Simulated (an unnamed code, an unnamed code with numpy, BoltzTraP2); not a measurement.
## AgBr: |S| of holes against n = N_ionised, fitted and tested on a withheld row

The database entry behind the starting cell lists a pressure of 9.0 GPa, so it need not match the best structure at ambient conditions.

System: AgBr, 2 Ag and 2 Br in the cell, space group P2_1/m. Cell as run: a = 3.949, b = 3.921, c = 5.523 Å, angles 90.0, 99.8, 90.0°, 4 atoms. From the study “AgBr: polar coupling, polarons and model mobilities”.

Method: DFT PBEsol+D3(BJ), scalar-relativistic, plane waves, PAW (unnamed code). Settings shared by all rows: cutoff 420 eV. The relaxation-time mobilities include in-scattering, computed again from the inputs after a first pass without it. The continuum model cannot tell whether a carrier traps itself on a few atoms, as holes do in many halides and oxides. Two models stand side by side: the polaron model dresses the carrier and counts polar modes alone, while the relaxation-time model keeps the bare mass and adds acoustic and impurity scattering, so their mobilities need not agree. Hellwarth's formula also reads low where kT is well under the phonon energy, by about 3kT/2ħω. These are closed-form models on parabolic, isotropic bands, good for trends.

Parabolic valleys; elastic rates added, polar scattering with in-scattering (Rode's ladder).

Results; the value marked ? is withheld:

| n = N_ionised (cm⁻³) | \|S\| of holes (μV/K) |
| --- | --- |
| 1.000e15 | 1132 |
| 1.000e16 | ? |
| 1.000e17 | 736 |
| 1.000e18 | 541 |
| 1.000e19 | 349 |
| 1.000e20 | 165 |

What |S| of holes should the row at n = N_ionised = 1.000e16 cm⁻³ hold? Fit a suitable law to the other rows.

**Law.** For a non-degenerate semiconductor the Seebeck coefficient moves by (k/e) ln 10 = 198 μV/K for each decade of carriers, a straight line in log10 n. Only rows with |S| over 200 μV/K (a picked bound, near the onset of degeneracy) and past any maximum of |S| are used. In symbols, S = c0 + c1 log10 n, with |S| of holes in μV/K.

**Fit.** Least squares on 4 rows: the means are 17.25 for log10 n and 689.5 for the value; the sums about the means are Sxx = 8.75 and Sxy = -1714.5. So c1 = Sxy/Sxx = -195.94 and c0 = 689.5 − c1 × 17.25 = 4069.51.

| n = N_ionised (cm⁻³) | log10 n | computed | fit | computed − fit |
| --- | --- | --- | --- | --- |
| 1.000e15 | 15 | 1132 | 1130.4 | 1.6 |
| 1.000e17 | 17 | 736 | 738.5 | -2.5 |
| 1.000e18 | 18 | 541 | 542.6 | -1.6 |
| 1.000e19 | 19 | 349 | 346.7 | 2.3 |

The slope is -196 μV/K a decade, 99 % of the non-degenerate 198.

**Prediction.** At n = N_ionised = 1.000e16 cm⁻³, log10 n = 16, so the law predicts 934.5 μV/K. The computed value is 934 μV/K, within one unit of its last digit of the prediction. The row lies between fitted rows, so this is an interpolation. The miss is of the size of the rounding of the printed values.

Measured cost of this study's runs, whether or not they are used above (PBEsol+D3(BJ), AgBr, 4 atoms), all on 2 threads of Intel Xeon Platinum 8488C (Sapphire Rapids), shared host:

| program | run | k-mesh | cutoff | dense mesh | runs | wall time |
| --- | --- | --- | --- | --- | --- | --- |
| unnamed code | SCF | 6×4×4 | 420 eV | – | 1 | 1.7 s |
| unnamed code | cell relaxation | 6×6×4 | 420 eV | – | 1 | 15 s |
| unnamed code | cell relaxation | 10×10×8 | 420 eV | – | 2 | 51 to 62 s each |
| unnamed code | SCF, dense-mesh levels and bands, from a saved state | 10×10×8 | 420 eV | 12×12×8 | 1 | 20 s |
| unnamed code | SCF and states at listed k-points, from a saved state | 10×10×8 | 420 eV | – | 3 | 9.1 to 14 s each |
| BoltzTraP2 | BoltzTraP2 interpolation and integration | – | – | 12×12×8 | 1 | 4.6 s |
| unnamed code | relaxation of atoms and states at listed k-points | 8×8×6 | 420 eV | – | 8 | 17 to 23 s each |
| unnamed code | SCF | 8×8×6 | 420 eV | – | 2 | 4.9 to 28 s each |
| unnamed code | DFPT phonons | 10×10×8 | 420 eV | – | 1 | 7.4 min |

[Hosts, paths, dates, database ids (printed as entryN), source tags and the programs' standing remarks are cut or masked in the printed files.]
